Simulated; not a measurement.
# Preparing Si (Fd-3m) as a host crystal

Aim: the runs on the perfect crystal Si (Fd-3m) that a defect calculation needs first.

Calculated with an electronic-structure code; plane-wave PAW DFT, r2SCAN; relaxation of the host's cell and atoms, in the first sound run; inputs show where later runs differ.

### 1. The starting structure

It takes space group Fd-3m (No. 227, cubic). Conventional cell: a = 5.433 Å, b = 5.433 Å, c = 5.433 Å, α = 90.00°, β = 90.00°, γ = 90.00°. Nearest to Si lie 4 Si at 2.35 Å.

### 2. Host cell relaxation

Cell and atoms are relaxed together, until forces and stress fall under their thresholds.

Input file cell/input.yaml:

```yaml
crystal:
  lattice:
    - [0.0, 2.7163948, 2.7163948]
    - [2.7163948, 0.0, 2.7163948]
    - [2.7163948, 2.7163948, 0.0]
  atoms:
    - { symbol: Si, position: [0.0, 0.0, 0.0] }
    - { symbol: Si, position: [0.25, 0.25, 0.25] }
basis:
  ecutwfc: 500
  xc_grid: 2
hamiltonian:
  xc: r2scan
kpoints:
  mp_grid: { grid: [9, 9, 9] }
scf:
  occupations: { method: fixed }
  max_iter: 100
relax:
  f_tol: 0.005
  max_steps: 60
  cell: {}
output:
  forces: true
  stress: true
checkpoint:
  write: "../cell.run"
  compress: false
  write_wavefunctions: false
  write_every: 100000
```

Launch:

```
$ dft run input.yaml --threads 4 --pin off --max-ram 8478MiB --backend cpu --events-out ev --progress --plain --runs-dir out
```

Numbers of over 12 decimals in the logs are rounded to 6 here.

Log:

```text
[... repeated set-up lines and file paths are left out, and long positions are rounded to six places ...]
Engine: dft, aarch64-unknown-linux-gnu
Pseudopotentials: kind: paw
Pseudopotential: Si, paw, valence charge 4, recommended cutoff 500 eV (meta_gga), Si.paw
Functional definition: r2SCAN
  parameter k0 = 0.174
  parameter k1 = 0.065
  parameter a1 = 4.9479
  exchange = r2scan_x(k0 = k0, k1 = k1, a1 = a1)
  correlation = r2scan_c
Crystal: 2 atoms, lattice volume = 40.087 Å³
Basis set: ecut = 500 eV, 965 PW (Γ), exchange–correlation on 60×60×60 points (8 copies of the dense FFT grid, shifted against one another)
Bands: 8, of which v1, the nominal top of the filled ones, is band 4 counted from 1 (3 counted from 0)
Symmetry: 48 space group operations
Space group: Fd-3m (ITA 227), of the structure as read, at distance tolerance 3.4e-5 Å
k-points: 35 of 729
Non-local potential: Si, projectors of the file, l = 0: 2, l = 1: 2, l = 2: 2
PAW form: soft (Blöchl's): semilocal exchange-correlation on the pseudo side does not see the compensation charge
PAW frozen core: Si, regenerated for the run's functional (the file was generated under x = pbe(κ = 0.804, μ = 0.219515), c = pbe(β = 0.066725))
PAW one-centre angular grid: Si, 302 points (default); XC on 160 Gauss nodes
Initial density: superposition of atomic densities (neutral atoms: chi_scale 0, normalization atom), corrected by the library's trained network
Initial wavefunctions: pseudopotential atomic-orbital guess
Functional: x = r2scan, c = r2scan; τ floored in thin density (d = 2e-4 eV/Å³)
SCF iter   1: F=—  HF=-1278.116074 eV  |F-HF|=—  |Δ(HF+E_count)|=         —  Δρ=3.15e-3  dr2=2.97e-3  dr2_τ=1.24e-2  ethr=1.77e-3  ⟨swp⟩=4.2  Hψ=2031  notcnv=0  defer=58
preconditioner: auto → none  [insulator: Δε(μ)=0.740 eV  Ē_g=10.077 eV  n_scr=8 (ndim 8)  ℏωp=16.6 eV  f_vac=0.000  ε∞_Penn≈3.7]
SCF iter   2: F=—  HF=-1278.131554 eV  |F-HF|=—  |Δ(HF+E_count)|=   1.55e-2  Δρ=1.85e-3  dr2=9.15e-4  dr2_τ=4.81e-6  ethr=3.72e-5  ⟨swp⟩=2.0  Hψ=774  notcnv=0  defer=64
SCF iter   3: F=—  HF=-1278.131516 eV  |F-HF|=—  |Δ(HF+E_count)|=   3.86e-5  Δρ=2.41e-4  dr2=1.47e-5  dr2_τ=5.98e-7  ethr=1.14e-5  ⟨swp⟩=3.0  Hψ=442  notcnv=0  defer=64
SCF iter   4: F=—  HF=-1278.131526 eV  |F-HF|=—  |Δ(HF+E_count)|=   9.93e-6  Δρ=4.60e-5  dr2=3.10e-7  dr2_τ=4.91e-9  ethr=1.84e-7  ⟨swp⟩=2.1  Hψ=421  notcnv=0  defer=36
iter 5 did not close the SCF: its close was put off for the readings that it lacked (scf_convergence_deferred on its scf_iter line)
SCF iter   5: F=-1278.131526 eV  HF=-1278.131526 eV  |F-HF|=1.82e-8  |Δ(HF+E_count)|=   6.62e-7  Δρ=1.10e-5  dr2=2.50e-8  dr2_τ=2.43e-10  ethr=3.88e-9  ⟨swp⟩=2.0  Hψ=420  notcnv=0  defer=36
SCF iter   6: F=-1278.131526 eV  HF=-1278.131526 eV  |F-HF|=1.42e-10  |Δ(HF+E_count)|=   2.07e-8  Δρ=1.06e-6  dr2=2.30e-10  dr2_τ=1.24e-12  ethr=3.13e-10  ⟨swp⟩=2.0  Hψ=980  notcnv=0
SCF 1 converged in 6 iterations: F = -1278.131526 eV  dr2 = 2.30e-10
  greatest PAW one-centre occupation: 0.644 electrons in one spin orbital (limit 2), on the Si atom at site 1 (counted from 0), in its partial waves of l = 0
relax step   1: F+E_penalty+E_count = -1278.13152636 eV  Δ(F+E_penalty+E_count) = +0.000e0 eV  max|allowed force component| = 4.626e-18 eV/Å  Δτ_max = 0.0000 Å  P = +0.622 GPa  Ω = 40.087 Å³  (6 SCF iters, dr2 threshold 1.00e-7 eV, accepted)
[... the SCF cycles and remarks between the steps are left out from here to the last step ...]
relax step   2: F+E_penalty+E_count = -1278.13198778 eV  Δ(F+E_penalty+E_count) = -4.614e-4 eV  max|allowed force component| = 7.517e-17 eV/Å  Δτ_max = 0.0000 Å  P = +0.126 GPa  Ω = 40.290 Å³  energy of the carried Pulay correction = -9.998e-6 eV  (4 SCF iters, dr2 threshold 2.00e-7 eV, accepted)
relax step   3: F+E_penalty+E_count = -1278.13200573 eV  Δ(F+E_penalty+E_count) = -1.796e-5 eV  max|allowed force component| = 7.401e-17 eV/Å  Δτ_max = 0.0000 Å  P = +0.001 GPa  Ω = 40.342 Å³  energy of the carried Pulay correction = -1.254e-5 eV  (3 SCF iters, dr2 threshold 3.96e-8 eV, accepted)
Initial wavefunctions: pseudopotential atomic-orbital guess (no wavefunctions were taken with the density)
iter 1 solved again at ethr=7.34e-8 eV; its pass at ethr=3.10e-3 eV (dr2=5.87e-6 eV) is discarded
SCF iter   1: F=—  HF=-1278.132019 eV  |F-HF|=—  |Δ(HF+E_count)|=         —  Δρ=5.57e-6  dr2=1.32e-8  dr2_τ=8.52e-10  ethr=7.34e-8  ⟨swp⟩=3.0  Hψ=2865  notcnv=0  defer=63
SCF iter   2: F=—  HF=-1278.132021 eV  |F-HF|=—  |Δ(HF+E_count)|=   2.55e-6  Δρ=2.53e-6  dr2=2.15e-9  dr2_τ=3.26e-11  ethr=1.65e-10  ⟨swp⟩=2.5  Hψ=417  notcnv=0  defer=57
SCF iter   3: F=-1278.132021 eV  HF=-1278.132021 eV  |F-HF|=3.55e-11  |Δ(HF+E_count)|=   1.50e-9  Δρ=2.15e-7  dr2=2.39e-12  dr2_τ=5.65e-13  ethr=1.00e-12  ⟨swp⟩=4.7  Hψ=1301  notcnv=0
SCF 4 converged in 3 iterations: F = -1278.132021 eV  dr2 = 2.39e-12
relax step   4: F+E_penalty+E_count = -1278.13202126 eV  Δ(F+E_penalty+E_count) = -1.553e-5 eV  max|allowed force component| = 8.327e-17 eV/Å  Δτ_max = 0.0000 Å  P = +0.001 GPa  Ω = 40.342 Å³  stress off target by 8.84e-4 GPa  SCF on the basis re-selected at this cell (its energy is not comparable with the rows above)  (3 SCF iters)
basis re-selected at this cell: Δ(F+E_penalty+E_count) = -1.553e-5 eV, ΔP = -0.000 GPa vs the last step (what re-selecting the basis moved, of the pressure what is left beyond the Pulay correction that the steps carried, after the strain that the cell walked [...]
SCF converged after 3 iterations
Free energy (F): -1278.132021 eV
Harris-Foulkes:  -1278.132021 eV  (|F-HF|=3.55e-11)
Internal energy: -1278.132021 eV  (E = F + TS)
E sigma→0 (E₀):  -1278.132021 eV
Fermi energy:    6.076429 eV
--- Per-component energies (eV) ---
  E_band       = 6.419555
  E_kinetic    = 80.809054
  E_local      = -53.787286  (includes V_loc(G=0)·N_el)
  E_nonlocal   = 49.995664
  E_hartree    = 14.990262
  E_xc         = -103.009822
  E_vxc        = -99.484111  (∫ρ·V_xc dr)
  E_paw        = -1039.013859  (= ΣΔE_a)
  E_vpaw       = -4.986382  (= ΣTr[D̂ρ^β])
  E_aug_tail   = 0.000009  (compensation charges beyond the density's cutoff)
  E_vtau       = 3.892079  (kinetic-family band-sum trace: ∫τ·v_τ [+ j·A + Jᵃ·Aᵃ] dr)
  E_ewald      = -227.963177
  E_core_change = -0.152866  (= ΣΔE_core)
  E_smearing   = -0.000000  (= −TS)
  E_closure    = 0.000000  (closes the sum)
  Σ components = -1278.132021   (vs F -1278.132021, Δ=0.00e0)
--- Forces (eV/Å), atoms counted from 1 ---
  atom   1  Si    -0.00000000    -0.00000000    -0.00000000
  atom   2  Si     0.00000000     0.00000000     0.00000000
  max |Σ_I F_I| component: 0.00e0 eV/Å
--- Stress (GPa, compression-positive) ---
        0.000884      -0.000000      -0.000000
       -0.000000       0.000884       0.000000
       -0.000000       0.000000       0.000884
  P = ⅓ Tr σ = 0.0009 GPa (0.009 kbar)
--- Relaxed structure (3 steps of the walk, 3 accepted, 1 SCFs on fresh bases) ---
  F+E_penalty+E_count = -1278.13202126 eV   max|allowed force component| = 8.327e-17 eV/Å   (the final SCF, on the basis selected at the relaxed cell)
  cell:  # Å, volume = 40.3416 Å³
    - [0, 2.722123, 2.722123]
    - [2.722123, 0, 2.722123]
    - [2.722123, 2.722123, 0]
  atoms:
    - { symbol: Si, position: [0, 0, 0] }
    - { symbol: Si, position: [0.250000, 0.250000, 0.250000] }
```

It took 2.2 s on 4 threads of Arm Neoverse V2, shared host; peak memory 0.3 GiB; 5.4 s of CPU time.

Step by step:

| step | energy less that of the first step (eV) | largest force component (eV/Å) | pressure (GPa) | volume (Å³) |
| --- | --- | --- | --- | --- |
| 1 | 0.0000 | 0.0000 | 0.62 | 40.09 |
| 2 | -0.0005 | 0.0000 | 0.13 | 40.29 |
| 3 | -0.0005 | 0.0000 | 0.00 | 40.34 |
| 4* | -0.0005 | 0.0000 | 0.00 | 40.34 |

Relaxation steps marked * repeat the geometry before them on a plane-wave basis chosen anew for their cell, so energy and pressure can jump there.

Forces are held to the 48 operations that the run works with; a distortion that breaks them can't arise in this run.

| conventional cell, symmetrised | before | after | change |
| --- | --- | --- | --- |
| a (Å) | 5.433 | 5.444 | +0.2 % |
| b (Å) | 5.433 | 5.444 | +0.2 % |
| c (Å) | 5.433 | 5.444 | +0.2 % |
| volume (Å³/atom) | 20.04 | 20.17 | +0.6 % |

Final coordinates:

```cif
data_structure
_symmetry_space_group_name_H-M 'P 1'
_symmetry_Int_Tables_number 1
_cell_length_a 3.8497
_cell_length_b 3.8497
_cell_length_c 3.8497
_cell_angle_alpha 60.000
_cell_angle_beta 60.000
_cell_angle_gamma 60.000
_cell_volume 40.34
loop_
_atom_site_label
_atom_site_type_symbol
_atom_site_fract_x
_atom_site_fract_y
_atom_site_fract_z
_atom_site_occupancy
Si1 Si 0.00000 0.00000 0.00000 1
Si2 Si 0.25000 0.25000 0.25000 1
```

This step gave:

```yaml
pressure: 8.84e-4 GPa
```

The relaxation ends with a pressure of 0.00 GPa.

### 3. Dielectric tensors of the host

The response to a uniform electric field gives the electronic dielectric tensor.

This step: plane-wave PAW DFPT, PBEsol; dielectric tensors, Born charges and zone-centre modes of the host.

Input file eps/input.yaml:

```yaml
crystal:
  lattice:
    - [0.0, 2.7221232144, 2.7221232144]
    - [2.7221232144, 0.0, 2.7221232144]
    - [2.7221232144, 2.7221232144, 0.0]
  atoms:
    - { symbol: Si, position: [0.0, 0.0, 0.0] }
    - { symbol: Si, position: [0.25, 0.25, 0.25] }
basis:
  ecutwfc: 420
hamiltonian:
  xc: pbesol
kpoints:
  mp_grid: { grid: [8, 8, 8] }
scf:
  occupations: { method: fixed }
  max_iter: 100
phonons:
  method: dfpt
  dielectric: true
  rigid_motions: translations
```

Log:

```text
[...]
Crystal: 2 atoms, lattice volume = 40.342 Å³
Basis set: ecut = 420 eV, 749 PW (Γ), exchange–correlation on 64×64×64 points (8 copies of the dense FFT grid, shifted against one another)
Bands: 8, of which v1, the nominal top of the filled ones, is band 4 counted from 1 (3 counted from 0)
Symmetry: 48 space group operations
k-points: 95 of 512 (irreducible under 4 space group operations, time reversal used)
[...]
SCF iter   1: F=—  HF=-1242.980965 eV  |F-HF|=—  |Δ(HF+E_count)|=         —  Δρ=2.86e-3  dr2=3.77e-3  ethr=1.77e-3  ⟨swp⟩=4.3  Hψ=5470  notcnv=0  defer=172
[...]
SCF iter   6: F=-1242.980462 eV  HF=-1242.980462 eV  |F-HF|=1.02e-11  |Δ(HF+E_count)|=  9.17e-10  Δρ=3.19e-7  dr2=2.82e-11  ethr=1.25e-12  ⟨swp⟩=7.6  Hψ=4840  notcnv=0
SCF 1 converged in 6 iterations: F = -1242.980462 eV  dr2 = 2.82e-11
[...]
NSCF: frozen V_eff on 64 k-points
DFPT response loops at Γ: preconditioner auto → none (the input reference at scf.mixing.eps_inf says where Resta's filter doesn't serve); β = 0.50; Broyden in place of MSR1
── the response to a field inside a basis, on 8×8×8 k-points: an SCF that follows is theirs, and a resumed run solves both again ──
Bands: 5, of which v1, the nominal top of the filled ones, is band 4 counted from 1 (3 counted from 0)
k-points: 60 of 512 (irreducible under 12 space group operations)
[...]
Eigensolver: Dense (60 Hₖ)
SCF iter   1: F=—  HF=-1242.984443 eV  |F-HF|=—  |Δ(HF+E_count)|=         —  Δρ=1.22e-4  dr2=6.75e-6  ethr=1.00e-1
[...]
SCF iter   3: F=-1242.984442 eV  HF=-1242.984442 eV  |F-HF|=4.17e-9  |Δ(HF+E_count)|=   6.23e-8  Δρ=5.96e-6  dr2=8.22e-9  ethr=1.17e-8
SCF 1 converged in 3 iterations: F = -1242.984442 eV  dr2 = 8.22e-9
[...]
WARN: field response: ε∞ stands inside a basis, on 8×8×8 points; [...]
SCF converged after 6 iterations
Free energy (F): -1242.980462 eV
[...]
Internal energy: -1242.980462 eV  (E = F + TS)
E sigma→0 (E₀):  -1242.980462 eV
Fermi energy:    6.105150 eV
[...]
--- Band table (eV; the first three rows and the last of 95) ---
[...]
[... further k-points left out ...]
--- Phonons (Γ-DFPT): 1 representative perturbation + reference, on 95 of 512 k-points (Σ response iterations 3) ---
  k mesh reduced under 4 symmetry operations, with k and −k counted as one. Each operation leaves every solved perturbation unchanged. A smaller set is not considered because the run solves the response to a homogeneous field
  ASR residual: 3.006e-5 → 0.000e0 eV/Å²; symmetrization residual: 1.599e-14 eV/Å²
  ASR residual per site (eV/Å²): 3.01e-5 3.01e-5
  Γ frequencies (cm⁻¹): 0.00 0.00 0.00 506.02 506.02 506.02
  ε∞ (high-frequency dielectric tensor):
       13.315864    -0.000000    -0.000000
       -0.000000    13.315864    -0.000000
       -0.000000    -0.000000    13.315864
  ε⁰ (static dielectric tensor: ions relaxed, cell fixed):
       13.315864    -0.000000    -0.000000
       -0.000000    13.315864    -0.000000
       -0.000000    -0.000000    13.315864
  ε⁰ − ε∞ (ionic part):
        0.000000     0.000000     0.000000
        0.000000     0.000000     0.000000
        0.000000     0.000000     0.000000
  softest optical mode at Γ: 506.02 cm⁻¹; the repairs (sum rule, projections) moved no ω² at Γ by more than (0.54 cm⁻¹)²
  Born effective charges Z* (e; rows j = field, columns β = displacement):
    site 0:
         0.00000   -0.00000   -0.00000
         0.00000   -0.00000   -0.00000
         0.00000   -0.00000    0.00000
    site 1:
        -0.00000    0.00000    0.00000
        -0.00000    0.00000    0.00000
        -0.00000    0.00000   -0.00000
  Z* charge neutrality: 1.112e-3 e pre-enforcement
  solved inside a basis spanned on kpoints, on 8×8×8 k-points, its susceptibility summed on 12×12×12: ε∞ is read to err by 4.7e-2, Z* by 4.8e-3 e (field_mesh: kpoints solves on kpoints)
  optical modes at Γ without the LO–TO term, one row a degenerate level:
      ω (cm⁻¹)  modes    IR ((D/Å)²/amu)
        506.02      3             0.0000
  optical modes at Γ + LO–TO along q̂ = [1.0000, 0.0000, 0.0000]:
      ω (cm⁻¹)  modes    IR ((D/Å)²/amu)
        506.02      3             0.0000
  optical modes at Γ + LO–TO along q̂ = [0.0000, 1.0000, 0.0000]:
      ω (cm⁻¹)  modes    IR ((D/Å)²/amu)
        506.02      3             0.0000
  optical modes at Γ + LO–TO along q̂ = [0.0000, 0.0000, 1.0000]:
      ω (cm⁻¹)  modes    IR ((D/Å)²/amu)
        506.02      3             0.0000
```

Run time: 6.2 s. Hardware: 4 threads; peak memory 0.4 GiB.

The column dr2 measures how far the density is from self-consistency, as an energy; F and HF (Harris–Foulkes) agree once it is small.

Electronic dielectric tensor:

```
13.32  0.00  0.00
 0.00 13.32  0.00
 0.00  0.00 13.32
```

Static dielectric tensor:

```
13.32  0.00  0.00
 0.00 13.32  0.00
 0.00  0.00 13.32
```

The electronic dielectric tensor is isotropic, 13.32. The static dielectric tensor is isotropic, 13.32.

(Part 1 of 2 ends here.)

[Logs are printed without paths, hosts, clocks, repeated set-up lines and the standing remarks that a program may print on its own settings, such as how far it seeks lower states.]

[Hosts, paths, dates, database ids (printed as entryN), source tags and the programs' standing remarks are cut or masked in the printed files.]

[Runs of the host that timed out are not shown.]

[For some hosts the program warned that the k-mesh of the response run may be too coarse for force constants and the static dielectric constant; such warnings are not always shown.]
